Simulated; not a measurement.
## Al2CdS4 (I-4), supercell: localised basis and plane waves in one script

The script takes plane waves as the reference and tries several settings of the support functions.

Method: Kohn-Sham DFT, revPBE, PAW set soft_1, plane waves and support functions.

## 1. Starting point

The cell holds 56 atoms: 16 Al, 8 Cd and 32 S. Cell: a = 11.128 Å, b = 11.128 Å, c = 10.320 Å, α = 90.0°, β = 90.0°, γ = 90.0°. Al2CdS4 (I-4, entry of the Crystallography Open Database) (cell 5.564, 5.564, 10.32, 90, 90, 90), 2 x 2 x 1 conventional cells; every coordinate displaced by a Gaussian of 0.08 A.

## 2. Script and output

ASE makes the structure inside the script; the seeds are typed, so the same atoms come back each time. Only Γ is sampled; the cell is 10.3 Å or more across in its periodic directions. A smearing of 0.025 eV is typed, for levels that come near the Fermi level; it changes nothing where a wide gap is open. The PAW files are read from a folder beside the script (unnamed code's set soft_1), and the density starts from superposed atoms. These files were made with PBE and serve the other functionals as an approximation. Plane waves come first and serve as the reference; failures are caught so that the loop goes on.

support_vs_pw.py reads:

```python
import time
import warnings
import numpy as np
from ase.spacegroup import crystal
import dft as az

warnings.simplefilter("ignore", az.DeckWarning)
u = crystal(['Al', 'Al', 'Cd', 'S'], [[0, 0.5, 0.25], [0, 0, 0], [0.5, 0.5, 0], [0.25, 0.24, 0.13]],
            spacegroup=82, setting=1, cellpar=[5.564, 5.564, 10.32, 90, 90, 90])
atoms = u.repeat([2, 2, 1])
atoms.rattle(0.08, seed=40109)
atoms.wrap()
print(atoms.get_chemical_formula(), "-", len(atoms), "atoms; cell", atoms.cell.cellpar().round(3))

base = (
    az.Crystal.from_ase(atoms)
    .calculation()
    .functional("revpbe")
    .pseudopotentials("paw", paw={"folder": "./paw"}, xc_functional="pbe")
    .basis(500)
    .kpoints(1, 1, 1)
    .occupations("fermi_dirac", width=0.025)
    .forces()
    .band_table()
)
runs = {'plane waves': base}
for level in ['low', 'medium', 'high']:
    runs[level] = base.eigensolver('support_functions', accuracy=level)
for radius in [3.6, 4.2, 4.9, 5.5]:
    runs[f'R = {radius} A'] = base.eigensolver('support_functions', accuracy='medium', radius=radius)

def gap_of(report):
    e = np.concatenate(report["eigenvalues_ev"]); f = np.concatenate(report["occupations"])
    f = f / f.max()  # a half-filled level counts on both sides, so the gap is then zero
    return e[f > 0.3].max(), e[f < 0.7].min()

rows = []
for name, calc in runs.items():
    start = time.time()
    try:
        r = calc.run(threads=4).report
    except az.DftError as error:
        print(name, 'failed:', str(error)[:110])
        continue
    homo, lumo = gap_of(r)
    rows.append((name, r['free_energy_ev'] / len(atoms), np.array(r['forces_ev_ang']), max(lumo - homo, 0), np.nan, r['n_iterations'], time.time() - start))
    print(name, f"F = {r['free_energy_ev']:.4f} eV, {r['n_iterations']} iterations, {time.time() - start:.0f} s", flush=True)

ref = rows[0]
scale = np.sqrt(np.mean(ref[2] ** 2))
print(f"r.m.s. force of the reference: {scale:.3f} eV/A")
print("       basis  dE (meV/atom)  dF rms (meV/A)  dF (%)  gap (eV)  iter  time (s)")
for name, e, f, gap, p, n, t in rows:
    df = np.sqrt(np.mean((f - ref[2]) ** 2))
    print(f"{str(name):>12s} {1000 * (e - ref[1]):14.2f} {1000 * df:15.2f} {100 * df / scale:7.2f} {gap:9.3f} {n:5d} {t:9.1f}")
```

The run is started by

```bash
$ python support_vs_pw.py
```

The log of the run:

```text
Al16Cd8S32 - 56 atoms; cell [11.128 11.128 10.32  90.    90.    90.   ]
plane waves F = -103707.8365 eV, 11 iterations, 13 s
low F = -103707.8479 eV, 10 iterations, 62 s
medium F = -103707.8479 eV, 11 iterations, 66 s
high F = -103707.8499 eV, 15 iterations, 279 s
R = 3.6 A failed: SCF: the radius of support functions is under 4.03 Å, the least for these sites at the functions' level (scf.e
R = 4.2 A F = -103707.8479 eV, 12 iterations, 65 s
R = 4.9 A F = -103707.8479 eV, 11 iterations, 105 s
R = 5.5 A F = -103707.8479 eV, 11 iterations, 160 s
r.m.s. force of the reference: 1.190 eV/A
       basis  dE (meV/atom)  dF rms (meV/A)  dF (%)  gap (eV)  iter  time (s)
 plane waves           0.00            0.00    0.00     2.237    11      12.7
         low          -0.20            0.26    0.02     2.236    10      61.9
      medium          -0.20            0.22    0.02     2.236    11      66.1
        high          -0.24            0.13    0.01     2.237    15     278.8
   R = 4.2 A          -0.20            0.22    0.02     2.236    12      65.3
   R = 4.9 A          -0.20            0.18    0.01     2.236    11     105.0
   R = 5.5 A          -0.20            0.14    0.01     2.237    11     160.3
```

Run time: 13 min. Hardware: 4 threads of Arm Neoverse V1, shared host; peak memory 6 GiB; 49 min of CPU time.

## 3. Outcome

```json
{
 "reference run": "plane waves, 13 s",
 "r.m.s. force component of the reference": "1.19 eV/Å",
 "largest r.m.s. force difference": "0.258 meV/Å (low)",
 "smallest r.m.s. force difference": "0.131 meV/Å (high)",
 "energy differences": "-0.239 to -0.204 meV/atom"
}
```

**Reading.** The cheapest setting whose forces lie within 1 % of the reference is low, at 4.9 times the reference's time. The cell is far from relaxed, so 1 % of its forces is a lenient mark. At 56 atoms, on a shared host, the support-function runs take 4.9 to 22 times as long as plane waves; they are meant for larger cells, which this script doesn't test, and these runs keep the full density matrix. Where the grid is fine enough, totals of the two bases differ a little, through their grids or the reference's own cutoff, so differences of energy should be taken within one basis. 1 of the loop's runs failed or was refused, so the table lacks it. The k-sampling is coarse for a crystal this narrow and wasn't tested: gaps can be off by tenths of an eV or more and small forces by their own size; differences on the same mesh are the more reliable part, a hybrid's apart. Notices that the program raised in these runs, those on memory apart (the script silences some of them): band table not solved further and symmetry auto disabled.

[Logs are printed without paths, hosts, clocks, repeated set-up lines and the standing remarks that a program may print on its own settings, such as how far it seeks lower states.]

[Hosts, paths, dates, database ids (printed as entryN), source tags and the programs' standing remarks are cut or masked in the printed files.]

[Scripts of this kind were picked in part by their result: those with far moves, changed bonds, near-zero gaps or large misses at database cells are mostly left out.]
